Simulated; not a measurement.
# The vacancy V_N (site 1) in Al2GaN3 (Cm) at charge +2

Wanted: the geometry of V_N (site 1) at charge +2 in Al2GaN3 (Cm), and the states that it brings. We take a cell of 24 host atoms with 1 N taken out.

Calculated with an electronic-structure code; plane-wave PAW DFT, LDA; relaxation and single points of a defect supercell at fixed charge in a uniform background.

## 1. The structure

The cell holds 23 atoms: 8 Al, 4 Ga and 11 N. Its edges and angles: a = 6.218 Å, b = 5.903 Å, c = 7.359 Å, α = 104.3°, β = 90.0°, γ = 105.3°. It derives from Al2GaN3 (space group Cm). Nearest the centre at fractional (0.409, 0.637, 0.515): Al2 at 1.89 Å, Al3 at 1.89 Å, Al14 at 1.89 Å, Al1 at 1.90 Å, N9 at 3.06 Å, N11 at 3.06 Å, N23 at 3.06 Å, N10 at 3.08 Å. The cell carries charge +2.

Coordinates:

```xyz
23
Lattice="0.0000 -6.2183 0.0000 -5.6950 1.5546 -0.0004 1.8810 0.0000 -7.1143" Properties=species:S:1:pos:R:3 pbc="T T T"
Al   -4.3275   -1.5546   -2.7693
Al   -2.9686   -1.5546   -5.5263
Al   -1.7051    0.0000   -3.1628
Al   -0.4033   -1.5546   -0.8039
Ga   -3.0473    0.0000   -0.4098
Ga    0.1088   -1.5546   -5.1355
N    -1.3349    0.0000   -1.3155
N    -3.8839    0.0000   -6.0640
N    -1.3141   -1.5546   -6.4161
N    -0.0231    0.0000   -4.0197
N    -4.4514    0.0000   -1.7274
Al   -4.3275   -4.6637   -2.7693
Al   -2.9686   -4.6637   -5.5263
Al   -1.7051   -3.1091   -3.1628
Al   -0.4033   -4.6637   -0.8039
Ga   -3.0473   -3.1091   -0.4098
Ga    0.1088   -4.6637   -5.1355
N    -1.3349   -3.1091   -1.3155
N    -3.8839   -3.1091   -6.0640
N    -2.6570   -4.6637   -3.6645
N    -1.3141   -4.6637   -6.4161
N    -0.0231   -3.1091   -4.0197
N    -4.4514   -3.1091   -1.7274
```

Screening for the image-charge correction: ε∞ = principal values (4.83, 4.83, 5.02), ε0 = principal values (8.52, 8.52, 9.75), computed on the host (DFPT, PBEsol, on the LDA cell), and a cell off the functional's own equilibrium shifts the ionic part.

The cell's shortest repeat is 5.9 Å.

The run is spin-polarised, with the moment locked to 1 μB.

## 2. Relaxation, LDA

Each atom starts 0.05 Å or so off its site in a random direction. Forces are taken at one point at (¼, ¼, ¼). The cell holds 2 electrons fewer than the neutral one, with a uniform background that keeps it neutral on the whole. The electron count is odd, so at least one spin is unpaired; this run locks the moment at 1 μB.

qp2_M1.relax/input.yaml reads:

```yaml
crystal:
  lattice:
    - [0.0, -3.10914157, 0.0]
    - [-5.69501516, 1.55457079, -0.00036907]
    - [1.88096901, 0.0, -7.11426901]
  atoms:
    - { symbol: Al, position: [0.94421596, 0.88843192, 0.38921892] }
    - { symbol: Al, position: [0.88890255, 0.7778051, 0.77675558] }
    - { symbol: Al, position: [0.22311025, 0.4462205, 0.4445414] }
    - { symbol: Al, position: [0.55406818, 0.10813635, 0.11298589] }
    - { symbol: Ga, position: [0.27704601, 0.55409203, 0.05757506] }
    - { symbol: Ga, position: [0.60965298, 0.21930596, 0.72185229] }
    - { symbol: "N", position: [0.14773427, 0.29546855, 0.18489587] }
    - { symbol: "N", position: [0.48174793, 0.96349585, 0.85231722] }
    - { symbol: "N", position: [0.8183308, 0.6366616, 0.51505483] }
    - { symbol: "N", position: [0.76430855, 0.52861709, 0.90184005] }
    - { symbol: "N", position: [0.09533798, 0.19067595, 0.56500342] }
    - { symbol: "N", position: [0.43090955, 0.86181909, 0.24276046] }
  supercell: [2, 1, 1]
  defects: [{ vacancy: 8 }]
total_charge: 2
basis:
  ecutwfc: 420
  xc_grid: 2
hamiltonian:
  xc: lda
  pseudopotentials: { kind: paw, paw: { folder: soft_1 }, xc_functional: pbe }
kpoints:
  mp_grid: { grid: [1, 1, 1], shift: [0.25, 0.25, 0.25] }
magnetization:
  spin_polarized: true
  initial_magnetization: 1
  spin_locking: { lock_magnetization: hard }
scf:
  occupations: { method: fixed }
  max_iter: 60
output:
  forces: true
  charged_corrections:
    epsilon: [[4.98, 0.0, -0.08], [0.0, 4.83, 0.0], [-0.08, 0.0, 4.87]]
    static_epsilon: [[9.47, 0.0, -0.51], [0.0, 8.52, 0.0], [-0.51, 0.0, 8.8]]
relax:
  f_tol: 0.02
  max_steps: 80
  random_displacement: { amplitude: 0.05, seed: 67 }
checkpoint:
  write: "../qp2_M1.relax.run"
  compress: false
  write_wavefunctions: true
  write_every: 100000
```

The run is started by

```console
dft run input.yaml --threads 8 --pin off --max-ram 15073MiB --backend cpu --events-out ev --progress --plain --runs-dir out
```

Numbers of over 12 decimals in the logs are rounded to 6 here.

The log of the run:

```text
[... repeated set-up lines and file paths are left out, and long positions are rounded to six places ...]
Engine: dft, aarch64-unknown-linux-gnu
Pseudopotentials: kind: paw
Pseudopotential: Al, paw, valence charge 3, recommended cutoff 420 eV (normal), soft_1/Al.paw
Pseudopotential: Ga, paw, valence charge 13, recommended cutoff 420 eV (normal), soft_1/Ga.paw
Pseudopotential: N, paw, valence charge 5, recommended cutoff 420 eV (normal), soft_1/N.paw
Functional definition: SPW92
  exchange = slater_x
  correlation = pw_c
Crystal: 23 atoms, lattice volume = 251.943 Å³
Basis set: ecut = 420 eV, 4951 PW (Γ), exchange–correlation on 90×80×100 points (8 copies of the dense FFT grid, shifted against one another)
Bands: 88, of which v1, the nominal top of the filled ones, is band 65 counted from 1 (64 counted from 0)
Symmetry: 1 space group operations
k-points: 1
Non-local potential: Al, projectors of the file, l = 0: 2, l = 1: 2, l = 2: 1
Non-local potential: Ga, projectors of the file, l = 0: 2, l = 1: 2, l = 2: 3, l = 3: 1
Non-local potential: N, projectors of the file, l = 0: 2, l = 1: 2, l = 2: 1
PAW form: soft (Blöchl's): semilocal exchange-correlation on the pseudo side does not see the compensation charge
PAW frozen core: Al, regenerated for the run's functional, and the local potential with it (the file was generated under x = pbe(κ = 0.804, μ = 0.219515), c = pbe(β = 0.066725))
PAW frozen core: Ga, regenerated for the run's functional, and the local potential with it (the file was generated under x = pbe(κ = 0.804, μ = 0.219515), c = pbe(β = 0.066725))
PAW frozen core: N, regenerated for the run's functional, and the local potential with it (the file was generated under x = pbe(κ = 0.804, μ = 0.219515), c = pbe(β = 0.066725))
PAW one-centre angular grid: Al, 110 points (default); XC on 64 Gauss nodes
PAW one-centre angular grid: Ga, 590 points (default); XC on 64 Gauss nodes
PAW one-centre angular grid: N, 110 points (default); XC on 64 Gauss nodes
Initial density: superposition of atomic densities (chi_scale 0.1, normalization cell, long waves kept (reshape's long-wave potential 0.23 eV rms))
Starting moments: Σ|m| = 1 μB on 23 of 23 sites
Initial wavefunctions: pseudopotential atomic-orbital guess
Functional: x = slater, c = lda
SCF iter   1: F=—  HF=-23108.178428 eV  |F-HF|=—  |Δ(HF+E_count)|=         —  Δρ=8.11e-2 (↑7.61e-2 ↓8.11e-2)  dr2=6.75e1  dr2_m=7.54e-2  M=1.000 μB ∫|m|=1.018 μB  β_m=0.30  ethr=3.10e-3  ⟨swp⟩=5.0  Hψ=528  notcnv=0  defer=42
preconditioner: auto → Resta (q_TF=auto, 2.440 Å⁻¹)  ε∞=3.5  [insulator: Δε(μ)=2.917 eV  Ē_g=16.915 eV  n_scr=62 (ndim 8)  ℏωp=26.6 eV  f_vac=0.000  ε∞_Penn≈3.5]
spin=Collinear: Resta preconditioning applied to the charge; magnetization (m = ρ↑ − ρ↓) channel mixes plain (no charge-response kernel on spin).
SCF iter   2: F=—  HF=-23092.092860 eV  |F-HF|=—  |Δ(HF+E_count)|=    1.61e1  Δρ=4.33e-2 (↑3.99e-2 ↓4.33e-2)  dr2=1.94e1  dr2_m=3.39e-2  M=1.000 μB ∫|m|=1.011 μB  β_m=0.45  ethr=3.10e-3  ⟨swp⟩=3.0  Hψ=335  notcnv=0  defer=42
SCF iter   3: F=—  HF=-23085.603955 eV  |F-HF|=—  |Δ(HF+E_count)|=    6.49e0  Δρ=1.39e-2 (↑1.31e-2 ↓1.39e-2)  dr2=1.40e0  dr2_m=7.69e-3  M=1.000 μB ∫|m|=1.009 μB  β_m=0.62  ethr=3.10e-3  ⟨swp⟩=3.0  Hψ=309  notcnv=0  defer=40
SCF iter   4: F=—  HF=-23085.028942 eV  |F-HF|=—  |Δ(HF+E_count)|=   5.75e-1  Δρ=3.25e-3 (↑3.25e-3 ↓3.21e-3)  dr2=1.14e-1  dr2_m=1.24e-3  M=1.000 μB ∫|m|=1.023 μB  β_m=0.67  ethr=1.09e-3  ⟨swp⟩=2.0  Hψ=303  notcnv=0  defer=43
SCF iter   5: F=—  HF=-23085.033478 eV  |F-HF|=—  |Δ(HF+E_count)|=   4.54e-3  Δρ=2.80e-3 (↑1.87e-3 ↓2.80e-3)  dr2=4.95e-2  dr2_m=2.04e-3  M=1.000 μB ∫|m|=1.030 μB  β_m=0.69  ethr=8.83e-5  ⟨swp⟩=2.0  Hψ=267  notcnv=0  defer=43
SCF iter   6: F=—  HF=-23085.031586 eV  |F-HF|=—  |Δ(HF+E_count)|=   1.89e-3  Δρ=8.82e-4 (↑7.36e-4 ↓8.82e-4)  dr2=6.67e-3  dr2_m=1.98e-4  M=1.000 μB ∫|m|=1.036 μB  β_m=0.70  ethr=3.84e-5  ⟨swp⟩=2.0  Hψ=251  notcnv=0  defer=43
SCF iter   7: F=—  HF=-23085.030805 eV  |F-HF|=—  |Δ(HF+E_count)|=   7.81e-4  Δρ=3.15e-4 (↑2.12e-4 ↓3.15e-4)  dr2=7.51e-4  dr2_m=2.64e-5  M=1.000 μB ∫|m|=1.040 μB  β_m=0.62  ethr=5.17e-6  ⟨swp⟩=2.5  Hψ=278  notcnv=0  defer=43
SCF iter   8: F=—  HF=-23085.030644 eV  |F-HF|=—  |Δ(HF+E_count)|=   1.61e-4  Δρ=1.65e-4 (↑7.60e-5 ↓1.65e-4)  dr2=6.86e-5  dr2_m=1.66e-5  M=1.000 μB ∫|m|=1.040 μB  β_m=0.73  ethr=5.82e-7  ⟨swp⟩=2.5  Hψ=236  notcnv=0  defer=43
SCF iter   9: F=—  HF=-23085.030664 eV  |F-HF|=—  |Δ(HF+E_count)|=   2.00e-5  Δρ=4.36e-5 (↑4.16e-5 ↓4.36e-5)  dr2=1.66e-5  dr2_m=4.53e-7  M=1.000 μB ∫|m|=1.040 μB  β_m=0.76  ethr=7.75e-9  ⟨swp⟩=4.0  Hψ=477  notcnv=0
SCF iter  10: F=—  HF=-23085.030666 eV  |F-HF|=—  |Δ(HF+E_count)|=   1.87e-6  Δρ=3.41e-5 (↑2.43e-5 ↓3.41e-5)  dr2=9.63e-6  dr2_m=1.85e-7  M=1.000 μB ∫|m|=1.040 μB  β_m=0.64  ethr=7.75e-9  ⟨swp⟩=3.0  Hψ=442  notcnv=0
SCF iter  11: F=-23085.030664 eV  HF=-23085.030664 eV  |F-HF|=2.40e-10  |Δ(HF+E_count)|=   1.51e-6  Δρ=6.11e-6 (↑5.56e-6 ↓6.11e-6)  dr2=2.40e-7  dr2_m=7.58e-9  M=1.000 μB ∫|m|=1.040 μB  ethr=7.47e-9  ⟨swp⟩=3.0  Hψ=438  notcnv=0
SCF 1 converged in 11 iterations: F = -23085.030664 eV  dr2 = 2.40e-7
  greatest PAW one-centre occupation: 0.996 electrons in one spin orbital (limit 2), on the Ga atom at site 16 (counted from 0), in its partial waves of l = 2
relax step   1: F+E_penalty+E_count = -23085.03066449 eV  Δ(F+E_penalty+E_count) = +0.000e0 eV  max|allowed force component| = 2.328e0 eV/Å  Δτ_max = 0.0000 Å  (11 SCF iters, dr2 threshold 1.00e-5 eV, accepted)
[... the SCF cycles and remarks between the steps are left out from here to the last step ...]
relax step   2: F+E_penalty+E_count = -23086.13246703 eV  Δ(F+E_penalty+E_count) = -1.102e0 eV  max|allowed force component| = 1.237e0 eV/Å  Δτ_max = 0.1586 Å  (7 SCF iters, dr2 threshold 1.00e-4 eV, accepted)
relax step   3: F+E_penalty+E_count = -23086.50139335 eV  Δ(F+E_penalty+E_count) = -3.689e-1 eV  max|allowed force component| = 4.860e-1 eV/Å  Δτ_max = 0.1692 Å  (6 SCF iters, dr2 threshold 9.57e-5 eV, accepted)
relax step   4: F+E_penalty+E_count = -23086.49101288 eV  Δ(F+E_penalty+E_count) = +1.038e-2 eV  max|allowed force component| = 5.688e-1 eV/Å  Δτ_max = 0.0957 Å  (6 SCF iters, dr2 threshold 3.64e-5 eV, rejected (line search))
relax step   5: F+E_penalty+E_count = -23086.54163924 eV  Δ(F+E_penalty+E_count) = -4.025e-2 eV  max|allowed force component| = 4.910e-2 eV/Å  Δτ_max = 0.0450 Å  (8 SCF iters, accepted)
relax step   6: F+E_penalty+E_count = -23086.54206605 eV  Δ(F+E_penalty+E_count) = -4.268e-4 eV  max|allowed force component| = 3.248e-2 eV/Å  Δτ_max = 0.0064 Å  (5 SCF iters, accepted)
SCF iter   1: F=—  HF=-23086.542597 eV  |F-HF|=—  |Δ(HF+E_count)|=         —  Δρ=3.32e-4 (↑3.09e-4 ↓3.32e-4)  dr2=6.13e-4  dr2_m=7.49e-6  M=1.000 μB ∫|m|=1.013 μB  β_m=0.30  ethr=6.11e-6  ⟨swp⟩=5.0  Hψ=391  notcnv=0  defer=43
SCF iter   2: F=—  HF=-23086.542494 eV  |F-HF|=—  |Δ(HF+E_count)|=   1.02e-4  Δρ=2.25e-4 (↑2.10e-4 ↓2.25e-4)  dr2=2.73e-4  dr2_m=3.97e-6  M=1.000 μB ∫|m|=1.013 μB  β_m=0.57  ethr=4.76e-7  ⟨swp⟩=1.0  Hψ=192  notcnv=0  defer=43
SCF iter   3: F=—  HF=-23086.542423 eV  |F-HF|=—  |Δ(HF+E_count)|=   7.17e-5  Δρ=4.49e-5 (↑4.37e-5 ↓4.49e-5)  dr2=1.80e-5  dr2_m=1.75e-7  M=1.000 μB ∫|m|=1.013 μB  β_m=0.57  ethr=2.12e-7  ⟨swp⟩=2.0  Hψ=245  notcnv=0  defer=36
SCF iter   4: F=—  HF=-23086.542413 eV  |F-HF|=—  |Δ(HF+E_count)|=   9.53e-6  Δρ=1.37e-5 (↑1.34e-5 ↓1.37e-5)  dr2=1.26e-6  dr2_m=1.19e-8  M=1.000 μB ∫|m|=1.013 μB  β_m=0.79  ethr=1.40e-8  ⟨swp⟩=2.0  Hψ=251  notcnv=0  defer=36
SCF iter   5: F=—  HF=-23086.542413 eV  |F-HF|=—  |Δ(HF+E_count)|=   1.36e-8  Δρ=5.68e-6 (↑5.45e-6 ↓5.68e-6)  dr2=3.08e-7  dr2_m=4.88e-10  M=1.000 μB ∫|m|=1.013 μB  β_m=0.65  ethr=9.74e-10  ⟨swp⟩=2.0  Hψ=207  notcnv=0  defer=36
SCF iter   6: F=-23086.542413 eV  HF=-23086.542413 eV  |F-HF|=1.31e-9  |Δ(HF+E_count)|=   7.59e-8  Δρ=1.03e-6 (↑1.02e-6 ↓1.03e-6)  dr2=9.48e-9  dr2_m=1.32e-10  M=1.000 μB ∫|m|=1.013 μB  ethr=7.75e-11  ⟨swp⟩=3.0  Hψ=442  notcnv=0
SCF 7 converged in 6 iterations: F = -23086.542413 eV  dr2 = 9.48e-9
relax step   7: F+E_penalty+E_count = -23086.54241324 eV  Δ(F+E_penalty+E_count) = -3.472e-4 eV  max|allowed force component| = 8.131e-3 eV/Å  Δτ_max = 0.0145 Å  (6 SCF iters, accepted)
NSCF: frozen V_eff on 1 k-points
the band table was solved once a step of the walk had ended and its energy, with any forces and stress, was formed, with the checks that follow a solve (952 applications of the Hamiltonian). They found nothing against the state; [...]
SCF converged after 6 iterations
Stability checked in part: among states of this total moment the steps that led to this state did not find it unstable. No probe was made; neither looks for a lower state of another moment (fixed_total_moment; see scf.lower_state_search)
Magnetization: 1.0000 μB (65.0000 up, 64.0000 down)
Absolute magnetization: 1.0137 μB (∫|ρ↑−ρ↓|, with the PAW one-centre terms)
Spin contamination: 0.0014 ħ² per cell (⟨S²⟩ above its minimum at these occupations)
Per-site moments (μB) at R_I (Å): [(0.00607334, 0.748471), (0.00935985, 0.753217), (0.012668, 0.754660), [... 20 left out ...]
Free energy (F): -23086.542413 eV
Harris-Foulkes:  -23086.542413 eV  (|F-HF|=1.31e-9)
Internal energy: -23086.542413 eV  (E = F + TS)
E sigma→0 (E₀):  -23086.542413 eV
Fermi energy:    8.162936 (↑ 8.162936, ↓ 7.190686) eV
--- Per-component energies (eV) ---
  E_band       = 0.875465
  E_kinetic    = 2063.472073
  E_local      = -10061.752073  (includes V_loc(G=0)·N_el)
  E_nonlocal   = 129.338207
  E_hartree    = 5546.371554
  E_xc         = -1192.236660
  E_vxc        = -1278.154477  (∫ρ·V_xc dr)
  E_paw        = -12555.583131  (= ΣΔE_a)
  E_vpaw       = -1944.780519  (= ΣTr[D̂ρ^β])
  E_aug_tail   = 0.008093  (compensation charges beyond the density's cutoff)
  E_ewald      = -7024.400617
  E_core_change = 8.240142  (= ΣΔE_core)
  E_smearing   = -0.000000  (= −TS)
  E_closure    = 0.000000  (closes the sum)
  E_deformation_potential = 34.975939  (in the stress; not in F)
  Σ components = -23086.542413   (vs F -23086.542413, Δ=0.00e0)
--- Forces (eV/Å), atoms counted from 1 ---
  atom   1  Al     0.00082903     0.00318361     0.00222282
  atom   2  Al    -0.00089057    -0.00525847     0.00135289
  atom   3  Al     0.00334296    -0.00243863    -0.00000084
  atom   4  Al     0.00207608    -0.00039661     0.00027404
  atom   5  Ga    -0.00017438     0.00214295     0.00198672
  atom   6  Ga     0.00022597     0.00201568    -0.00084849
  atom   7  N     -0.00393140     0.00334961     0.00101030
  atom   8  N     -0.00208667     0.00096581    -0.00152531
  atom   9  N     -0.00054425     0.00512188     0.00029860
  atom  10  N     -0.00213454    -0.00469163    -0.00253417
  atom  11  N      0.00259409    -0.00615946     0.00296016
  atom  12  Al    -0.00370903    -0.00258879    -0.00241511
  atom  13  Al     0.00326599    -0.00105841     0.00146602
  atom  14  Al     0.00358068    -0.00332521    -0.00554403
  atom  15  Al    -0.00101130     0.00000984    -0.00146909
  atom  16  Ga     0.00082947     0.00036189     0.00291670
  atom  17  Ga     0.00320967    -0.00475937    -0.00059275
  atom  18  N      0.00104743     0.00659162    -0.00272354
  atom  19  N     -0.00343281     0.00233281    -0.00408329
  atom  20  N     -0.00015304     0.00195104     0.00133382
  atom  21  N     -0.00151927     0.00813047     0.00189563
  atom  22  N     -0.00092277     0.00127786     0.00318527
  atom  23  N     -0.00032356    -0.00676711     0.00074805
  max |Σ_I F_I| component: 1.68e-4 eV/Å
--- Charged-cell corrections in eV (Makov–Payne, q = +2.000 e, ε = [[9.470, 0.000, -0.510], [0.000, 8.520, 0.000], [-0.510, 0.000, 8.800]]) ---
  F (periodic)     = -23086.542413  (uncorrected; the corrections below are reported, never added to it)
  E_corr1          = +1.437257  (monopole, q²α_M/2ε̄L, of the cell on which ε is isotropic)
  F Makov-Payne    = -23085.105157  (F + E_corr1; no measured alignment; for a localised charge, not one spread in a band: unchecked)
  no potential alignment in this run, which stands beside a crystal: run the host's input off dft write-host-input, and read the two finished runs by dft place-levels (neither reads a slab, a wire or a sheet, whose cell leaves a vacuum)
--- Band table (eV) ---
  k-point 0 ↑: bands = ["-7.1774", "-6.9197", "-6.7338", "-6.5529", [... 80 left out ...] "16.5531", "16.7057", "16.9522", "17.1297"]
  k-point 0 ↓: bands = ["-7.1466", "-6.8947", "-6.7121", "-6.5314", [... 80 left out ...] "16.6091", "16.8056", "17.0062", "17.1786"]
--- Relaxed structure (7 steps of the walk, 6 accepted, 0 SCFs on fresh bases) ---
  F+E_penalty+E_count = -23086.54241324 eV   max|allowed force component| = 8.131e-3 eV/Å
  atoms:
    - { symbol: Al, position: [0.479261, 0.926426, 0.367451] }
    - { symbol: Al, position: [0.448952, 0.791745, 0.809088] }
    - { symbol: Al, position: [0.084989, 0.426612, 0.440146] }
    - { symbol: Al, position: [0.273408, 0.110199, 0.112287] }
    - { symbol: Ga, position: [0.137216, 0.553281, 0.056856] }
    - { symbol: Ga, position: [0.303014, 0.218866, 0.722660] }
    - { symbol: N, position: [0.075590, 0.298554, 0.185853] }
    - { symbol: N, position: [0.240574, 0.964362, 0.851838] }
    - { symbol: N, position: [0.383327, 0.524883, 0.903630] }
    - { symbol: N, position: [0.047371, 0.189320, 0.566276] }
    - { symbol: N, position: [0.210757, 0.860527, 0.240351] }
    - { symbol: Al, position: [0.972910, 0.887961, 0.389925] }
    - { symbol: Al, position: [0.945398, 0.773862, 0.780090] }
    - { symbol: Al, position: [0.626283, 0.438357, 0.442126] }
    - { symbol: Al, position: [0.781397, 0.106483, 0.110610] }
    - { symbol: Ga, position: [0.640542, 0.548130, 0.057503] }
    - { symbol: Ga, position: [0.806871, 0.219567, 0.725127] }
    - { symbol: N, position: [0.573278, 0.289508, 0.188219] }
    - { symbol: N, position: [0.744689, 0.962608, 0.851176] }
    - { symbol: N, position: [0.911592, 0.639695, 0.517578] }
    - { symbol: N, position: [0.882531, 0.525599, 0.903221] }
    - { symbol: N, position: [0.548211, 0.193864, 0.568194] }
    - { symbol: N, position: [0.715347, 0.856888, 0.242432] }
```

Wall time 6.1 s (8 threads of Arm Neoverse V2, shared host); peak memory 0.5 GiB.

Relaxation path:

| step | energy less that of the first step (eV) | largest force component (eV/Å) |
| --- | --- | --- |
| 1 | 0.0000 | 2.3283 |
| 2 | -1.1018 | 1.2372 |
| 3 | -1.4707 | 0.4860 |
| 4 | -1.4603 | 0.5688 |
| 5 | -1.5110 | 0.0491 |
| 6 | -1.5114 | 0.0325 |
| 7 | -1.5117 | 0.0081 |

Relaxation step 4 was tried and not accepted.

The atoms that moved most (Å, from the sites as typed, ahead of the random displacement, the mean shift of all atoms taken out):

| atom | dx | dy | dz | length |
| --- | --- | --- | --- | --- |
| Al1 | -0.258 | 0.016 | 0.160 | 0.304 |
| Al2 | -0.019 | -0.005 | -0.224 | 0.225 |
| Al3 | 0.103 | 0.137 | 0.037 | 0.175 |
| Al14 | 0.039 | -0.102 | 0.023 | 0.112 |
| N18 | 0.039 | -0.004 | -0.018 | 0.043 |
| Ga16 | 0.033 | -0.020 | 0.006 | 0.039 |
| N11 | 0.002 | 0.029 | 0.023 | 0.037 |
| Al15 | 0.004 | -0.028 | 0.023 | 0.036 |

The relaxed structure:

```xyz
23
Lattice="0.0000 -6.2183 0.0000 -5.6950 1.5546 -0.0004 1.8810 0.0000 -7.1143" Properties=species:S:1:pos:R:3 pbc="T T T"
Al   -4.5848   -1.5400   -2.6145
Al   -2.9871   -1.5609   -5.7564
Al   -1.6017    0.1347   -3.1315
Al   -0.4164   -1.5288   -0.7989
Ga   -3.0440    0.0069   -0.4047
Ga    0.1129   -1.5440   -5.1413
N    -1.3507   -0.0059   -1.3223
N    -3.8898    0.0032   -6.0606
N    -1.2895   -1.5677   -6.4289
N    -0.0130   -0.0003   -4.0287
N    -4.4486    0.0272   -1.7102
Al   -4.3235   -4.6694   -2.7744
Al   -2.9398   -4.6757   -5.5501
Al   -1.6648   -3.2129   -3.1456
Al   -0.3984   -4.6934   -0.7869
Ga   -3.0134   -3.1310   -0.4093
Ga    0.1135   -4.6760   -5.1588
N    -1.2947   -3.1147   -1.3391
N    -3.8810   -3.1342   -6.0559
N    -2.6695   -4.6741   -3.6824
N    -1.2944   -4.6707   -6.4260
N    -0.0353   -3.1076   -4.0424
N    -4.4240   -3.1161   -1.7250
```

The largest force component ends at 0.0081 eV/Å, within the tolerance of 0.02 eV/Å. The energy fell by 1.51 eV, counted from the randomly displaced start.

Neighbours of the ideal centre at the end:

```
atom  distance (Å)
Al14         2.001
 Al3         2.062
 Al2         2.118
 Al1         2.195
 N23         3.053
 N22         3.070
  N9         3.084
 N11         3.087
 N10         3.089
  N7         3.097
 N20         3.099
  N8         3.113
 N18         3.114
 N19         3.116
 Ga6         3.139
```

(Part 1 of 2 ends here.)

[Logs are printed without paths, hosts, clocks, repeated set-up lines and the standing remarks that a program may print on its own settings, such as how far it seeks lower states.]

[Hosts, paths, dates, database ids (printed as entryN), source tags and the programs' standing remarks are cut or masked in the printed files.]

[A defect's name tells the site on which it was built; relaxed atoms can leave that site.]

[For some hosts the program warned that the k-mesh of the response run may be too coarse for force constants and the static dielectric constant; such warnings are not shown here.]
